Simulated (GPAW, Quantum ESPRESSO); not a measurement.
# S K ELNES/XANES of Na2S (Fm-3m) from DFT, part 2 of 2

Do two independent programs agree on the S K edge of Na2S (Fm-3m)? The same cell and functional are run with XSpectra and with GPAW.

Quantum ESPRESSO 7.5 and GPAW 26.7.0; core-hole supercells, plane-wave PAW LDA.

So far. Step 12 (The field without a hole (GPAW)): The mesh shows a gap of 2.24 eV, so the hole is first treated in a charged cell, without the excited electron. Step 13 (Spectrum without a core hole, S atom 1 (GPAW)): Main maxima below 24 eV (height): 2.5 eV (0.98), 5.0 eV (2.13), 11.6 eV (1.67), 15.0 eV (1.28) and 18.6 eV (1.05). 

The database entry behind the starting cell differs from later determinations by our own check (about 0.15 % long), so it need not match the best structure at ambient conditions.

### Step 15. Spectrum with FCH, S atom 1 (GPAW)

The holes are 6.5 Å apart. The excited electron is left out and a uniform background balances the charge. After the field has converged, empty bands are computed with the density fixed and the dipole matrix elements are summed.

File xas.py:

```python
import numpy as np
from ase import Atoms
from ase.parallel import parprint, paropen
from gpaw import GPAW, PW, FermiDirac, Mixer, MixerDif, setup_paths
from gpaw.test import gen
setup_paths.insert(0, '.')
gen('S', name='fch1s', xcname='LDA', corehole=(1, 0, 1), write_xml=True)
from gpaw.mpi import world
world.barrier()

atoms = Atoms('S4Na8',
    cell=[[0, 0, 6.547],
     [6.547, 0, 0],
     [0, 6.547, 0]],
    scaled_positions=[[0, 0, 0],
     [0, 0.5, 0.5],
     [0.5, 0.5, 0],
     [0.5, 0, 0.5],
     [0.75, 0.75, 0.75],
     [0.75, 0.25, 0.25],
     [0.25, 0.25, 0.75],
     [0.25, 0.75, 0.25],
     [0.25, 0.25, 0.25],
     [0.25, 0.75, 0.75],
     [0.75, 0.75, 0.25],
     [0.75, 0.25, 0.75]],
    pbc=True)
atoms.calc = calc = GPAW(legacy_gpaw=True, mode=PW(500, force_complex_dtype=True), xc='LDA', setups={0: 'fch1s'},
    kpts={'size': (3, 3, 3), 'gamma': True}, occupations=FermiDirac(0.02),
    charge=0, mixer=Mixer(0.1, 5, 50), maxiter=150,
    convergence={'density': 0.0001, 'eigenstates': 1e-6}, txt='scf.txt')
energy = atoms.get_potential_energy() + calc.get_reference_energy()
ef = calc.get_fermi_level()
out = dict(energy=energy, fermi=ef, forces=atoms.get_forces().tolist())
parprint(f'all-electron energy {energy:.4f} eV, Fermi level {ef:.4f} eV')
ev = np.array([[calc.get_eigenvalues(k, s) for k in range(len(calc.get_ibz_k_points()))] for s in range(calc.get_number_of_spins())])
out['homo'], out['lumo'], out['counts'] = ev[ev < ef].max(), ev[ev > ef].min(), sorted(set((ev < ef).sum((0, 2)).tolist()))
out['filled'] = (ev[:, 0] < ef).sum(1).tolist()

from ase.units import Ha
from gpaw.xas import dipole_matrix_elements
nb = int(calc.get_number_of_electrons() / 2) + 169
top, nb = nb, nb + 8 + nb // 12
nscf = calc.fixed_density(kpts={'size': (4, 4, 4), 'gamma': True}, nbands=nb,
    convergence={'bands': top, 'eigenstates': 5e-3}, maxiter=60, txt='nscf.txt')
cell = atoms.cell.array
ops = [cell.T @ U.T @ np.linalg.inv(cell.T) for U in nscf.wfs.kd.symmetry.op_scc]
filled = [40]  # bands filled in the ground state, by spin
E = np.arange(-6, 34, 0.1)
fwhm = np.interp(E, [4, 25], [0.9, 3.5])
Y, X, zero, highest = 0, 0, 1e9, 1e9
for spin in range(nscf.get_number_of_spins()):
    wfs = nscf.wfs
    mine = wfs.bd.get_slice()  # this rank's bands
    A = dipole_matrix_elements(wfs.setups[0])
    eps = np.zeros((wfs.kd.nibzkpts, nb))
    d = np.zeros((3, A.shape[1], wfs.kd.nibzkpts, nb), complex)
    for kpt in wfs.kpt_u:
        if kpt.s == spin and 0 in kpt.P_ani:
            eps[kpt.k, mine] = kpt.eps_n * Ha
            d[:, :, kpt.k, mine] = (kpt.weight * wfs.nspins / 2) ** 0.5 * np.inner(A, kpt.P_ani[0])
    world.sum(eps)
    world.sum(d)
    T = np.einsum('amkn,bmkn->abkn', d, d.conj()).real
    T = sum(np.einsum('ai,ijkn,bj->abkn', R, T, R) for R in ops) / len(ops)
    empty = np.ones_like(eps, bool) & (np.arange(nb) >= filled[spin])
    zero, highest = min(zero, eps[empty].min()), min(highest, eps[:, top - 1].min())
    lines = [(eps, T, empty)] if spin == 0 else lines + [(eps, T, empty)]
for eps, T, empty in lines:
    f = np.einsum('aakn->akn', T).reshape(3, -1)
    x = eps.ravel() - zero
    w = np.interp(x, E, fwhm) / 2.35482
    g = np.exp(-0.5 * ((E[:, None] - x) / w) ** 2) / (w * (2 * np.pi) ** 0.5)
    Y = Y + (f * empty.ravel()) @ g.T
    X = X + (f * ~empty.ravel()) @ g.T
out.update(E=E.round(2).tolist(), xas=Y.tolist(), xes=X.tolist(), zero=zero, valid=highest - zero, nk=len(eps), nb=nb)
for i in range(0, len(E), 10):
    parprint(f'{E[i]:7.2f}', *(f'{v:10.3e}' for v in Y[:, i]))
import json
with paropen('out.json', 'w') as f:
    json.dump(out, f)
```

On the command line:

```
OMP_NUM_THREADS=1 mpirun -n 4 gpaw python xas.py
```

The S K spectrum, S atom 1, full core hole (charged cell) (energy from the lowest empty level; intensity scaled to a mean of 1 over the first 20 eV):

```tsv
E (eV)	intensity
-2.00	0.00
-1.25	0.00
-0.50	0.00
0.25	0.03
1.00	0.18
1.75	0.66
2.50	0.90
3.25	1.05
4.00	1.95
4.75	2.18
5.50	1.26
6.25	0.48
7.00	0.47
7.75	0.55
8.50	0.70
9.25	1.04
10.00	1.58
10.75	1.65
11.50	1.30
12.25	1.00
13.00	0.93
13.75	1.03
14.50	1.20
15.25	1.19
16.00	1.01
16.75	0.89
17.50	0.87
18.25	0.88
19.00	0.89
19.75	0.88
20.50	0.82
21.25	0.72
22.00	0.63
22.75	0.56
23.50	0.49
24.25	0.43
25.00	0.41
25.75	0.45
26.50	0.55
27.25	0.68
28.00	0.81
28.75	0.92
29.50	1.01
30.25	1.06
31.00	1.06
31.75	1.02
```

Main maxima below 24 eV (height): 2.3 eV (0.92), 4.6 eV (2.22), 10.5 eV (1.70) and 14.9 eV (1.23). 

The hole costs E(hole) − E(ground) = 2470.83 eV, and the lowest empty level of the hole cell on the spectrum's mesh lies at 2.12 eV, which puts the zero at 2472.95 eV. With the free-atom term of -16.82 eV for this edge, the photon energy is 2456.13 eV.

### Step 16. Excitation energy, S atom 1 (GPAW)

Changed against the first core-hole run: core hole to XCH, with the smearing that suits a partly filled band.

File scf.py:

```python
import numpy as np
from ase import Atoms
from ase.parallel import parprint, paropen
from gpaw import GPAW, PW, FermiDirac, Mixer, MixerDif, setup_paths
from gpaw.test import gen
setup_paths.insert(0, '.')
gen('S', name='fch1s', xcname='LDA', corehole=(1, 0, 1), write_xml=True)
from gpaw.mpi import world
world.barrier()

atoms = Atoms('S4Na8',
    cell=[[0, 0, 6.547],
     [6.547, 0, 0],
     [0, 6.547, 0]],
    scaled_positions=[[0, 0, 0],
     [0, 0.5, 0.5],
     [0.5, 0.5, 0],
     [0.5, 0, 0.5],
     [0.75, 0.75, 0.75],
     [0.75, 0.25, 0.25],
     [0.25, 0.25, 0.75],
     [0.25, 0.75, 0.25],
     [0.25, 0.25, 0.25],
     [0.25, 0.75, 0.75],
     [0.75, 0.75, 0.25],
     [0.75, 0.25, 0.75]],
    pbc=True)
atoms.calc = calc = GPAW(legacy_gpaw=True, mode=PW(500, force_complex_dtype=True), xc='LDA', setups={0: 'fch1s'},
    kpts={'size': (3, 3, 3), 'gamma': True}, occupations=FermiDirac(0.04),
    charge=-1, mixer=Mixer(0.1, 5, 50), maxiter=150,
    convergence={'density': 0.0001, 'eigenstates': 1e-6}, txt='scf.txt')
energy = atoms.get_potential_energy() + calc.get_reference_energy()
ef = calc.get_fermi_level()
out = dict(energy=energy, fermi=ef, forces=atoms.get_forces().tolist())
parprint(f'all-electron energy {energy:.4f} eV, Fermi level {ef:.4f} eV')
ev = np.array([[calc.get_eigenvalues(k, s) for k in range(len(calc.get_ibz_k_points()))] for s in range(calc.get_number_of_spins())])
out['homo'], out['lumo'], out['counts'] = ev[ev < ef].max(), ev[ev > ef].min(), sorted(set((ev < ef).sum((0, 2)).tolist()))
out['filled'] = (ev[:, 0] < ef).sum(1).tolist()
import json
with paropen('out.json', 'w') as f:
    json.dump(out, f)
```

On the command line:

```
OMP_NUM_THREADS=1 mpirun -n 4 gpaw python scf.py
```

The total-energy difference is 2474.00 eV. With the free-atom term of -16.82 eV for this edge, the photon energy is 2457.18 eV.

### Step 17. The two programs side by side

The line shapes differ (Lorentzian half width 0.4 eV up to 4 eV, rising linearly to 1.75 eV at 25 eV (not a setting of the program: the run's 0.4 eV curve was folded afterwards with a further Lorentzian above 4 eV), against Gaussian full width 0.9 eV up to 4 eV, rising linearly to 3.5 eV at 25 eV), so both get a further Gaussian of 1.5 eV full width before they are compared; the Lorentzian tails remain.

```tsv
E (eV)	XSpectra	GPAW
-2.00	0.06	0.00
-1.25	0.08	0.00
-0.50	0.11	0.01
0.25	0.19	0.08
1.00	0.37	0.27
1.75	0.65	0.59
2.50	0.92	0.89
3.25	1.23	1.25
4.00	1.59	1.73
4.75	1.63	1.82
5.50	1.26	1.29
6.25	0.87	0.71
7.00	0.73	0.52
7.75	0.76	0.58
8.50	0.88	0.77
9.25	1.09	1.09
10.00	1.30	1.43
10.75	1.35	1.51
11.50	1.24	1.31
12.25	1.10	1.08
13.00	1.04	0.99
13.75	1.06	1.05
14.50	1.10	1.15
15.25	1.07	1.14
16.00	0.99	1.02
16.75	0.93	0.92
17.50	0.90	0.88
18.25	0.88	0.88
19.00	0.87	0.88
19.75	0.85	0.87
20.50	0.80	0.81
21.25	0.74	0.72
22.00	0.68	0.64
22.75	0.64	0.56
23.50	0.60	0.49
24.25	0.57	0.44
25.00	0.57	0.43
25.75	0.60	0.47
26.50	0.67	0.56
27.25	0.75	0.68
28.00	0.83	0.80
28.75	0.89	0.91
29.50	0.94	0.99
30.25	0.97	1.04
31.00	0.98	1.05
31.75	0.96	1.01
```

```tsv
	XSpectra	GPAW
k mesh of the spectrum	4×4×4	4×4×4
cutoff (eV)	844	500
highest intensity below 16 eV after the common broadening, eV (height)	4.4 (1.68)	4.5 (1.87)
zero, corrected photon energy (eV)	2456.6	2456.1
core time, hole field and spectrum	13 min	-
```

### Step 18. What the core hole does

XSpectra's curves. Both curves are counted from their own zero, so only the shift of weight within the empty states shows.

```tsv
E (eV)	no hole	FCH
-2.0	0.04	0.04
-1.0	0.05	0.06
0.0	0.10	0.10
1.0	0.27	0.28
2.0	0.74	0.80
3.0	0.73	0.94
4.0	1.18	1.65
5.0	1.88	1.70
6.0	1.03	0.75
7.0	0.87	0.64
8.0	0.64	0.65
9.0	0.69	0.83
10.0	0.85	1.68
11.0	1.32	1.55
12.0	1.85	1.00
13.0	0.65	1.00
14.0	1.09	0.95
15.0	1.44	1.52
16.0	1.07	0.75
17.0	0.90	0.97
18.0	1.17	0.87
19.0	0.98	0.95
20.0	0.97	0.93
21.0	0.85	0.76
22.0	0.90	0.71
23.0	0.66	0.58
24.0	0.39	0.44
25.0	0.36	0.42
26.0	0.34	0.39
27.0	0.70	0.72
28.0	0.63	1.05
29.0	0.87	0.88
30.0	1.07	1.30
31.0	0.90	1.24
32.0	0.80	0.87
```

With each curve scaled to its own mean, the area from −2 to 6 eV with the hole is 5.9 against 5.5, and the centre of weight from −1 to 20 eV moves by -0.4 eV (first and strongest maxima below 20 eV: 2.6 eV (0.92), 5.0 eV (1.89), 11.7 eV (2.04) and 14.8 eV (1.56) without the hole, 4.7 eV (1.91), 10.2 eV (1.80) and 14.8 eV (1.57) with it); the shape changes all the same, by 28 % r.m.s.

### Step 19. Outcome

```yaml
absorber_and_edge: S K, atom 1 of the ground-state input (counted from 1)
surroundings: 8 Na at 2.83 Å (cubic, site symmetry m-3m)
highest_intensity_below_16_ev_xspectra_narrow_line: 4.7 eV above the zero, height 1.91
photon_energy_of_the_zero_with_the_added_terms: 2456.6 eV (raw 2473.4 eV; LDA puts this hole about 9 eV below PBE, itself good to a few eV)
```

In words: The two programs agree closely: 11 % r.m.s. remains over the first 14 eV after a relative shift of 0.0 eV, and their photon-energy zeros differ by 0.5 eV. What differs may come from the PAW partial waves, meshes, cutoffs and line shapes. In XSpectra the S K edge of atom 1, with 8 Na at 2.83 Å (cubic, site symmetry m-3m), has its highest intensity of the first 16 eV at 4.7 eV above the zero, near 2461 eV in photon energy (LDA puts this hole about 9 eV below PBE, itself good to a few eV), 1.9 times the mean level of the first 20 eV (Lorentzian half width 0.4 eV). In XSpectra: With each curve scaled to its own mean, the area from −2 to 6 eV with the hole is 5.9 against 5.5, and the centre of weight from −1 to 20 eV moves by -0.4 eV (first and strongest maxima below 20 eV: 2.6 eV (0.92), 5.0 eV (1.89), 11.7 eV (2.04) and 14.8 eV (1.56) without the hole, 4.7 eV (1.91), 10.2 eV (1.80) and 14.8 eV (1.57) with it); the shape changes all the same, by 28 % r.m.s. In GPAW: With each curve scaled to its own mean, the area from −2 to 6 eV with the hole is 6.2 against 5.7, and the centre of weight from −1 to 20 eV moves by -0.3 eV (first and strongest maxima below 20 eV: 2.5 eV (0.98), 5.0 eV (2.13), 11.6 eV (1.67) and 15.0 eV (1.28) without the hole, 2.3 eV (0.92), 4.6 eV (2.22), 10.5 eV (1.70) and 14.9 eV (1.23) with it); the shape changes all the same, by 26 % r.m.s. In XSpectra the neutral-cell energy lies +1.1 eV from the charged-cell zero, a gap made of the charged-cell error and of where the added electron settles. In GPAW the neutral-cell energy lies +1.1 eV from the charged-cell zero, a gap made of the charged-cell error and of where the added electron settles. Lifetime broadening is put in by hand, and intensities beyond about 20 eV depend on it and on the partial waves; weight that the partial waves miss at high energy is lost. The structure is a published determination, not relaxed.

[Logs are printed without paths, hosts, clocks, repeated set-up lines and the standing remarks that a program may print on its own settings, such as how far it seeks lower states.]

[Hosts, paths, dates, database ids (printed as entryN), source tags and the programs' standing remarks are cut or masked in the printed files.]

[Lists of maxima count a maximum above −3 eV only where it reaches 4 % of the highest in the window and stands out from its surroundings by 2 % of it (1.5 % where it reaches 55 %); shoulders and weaker maxima are passed over, and of the rest the first, up to two pre-edge ones and the few strongest are named.]
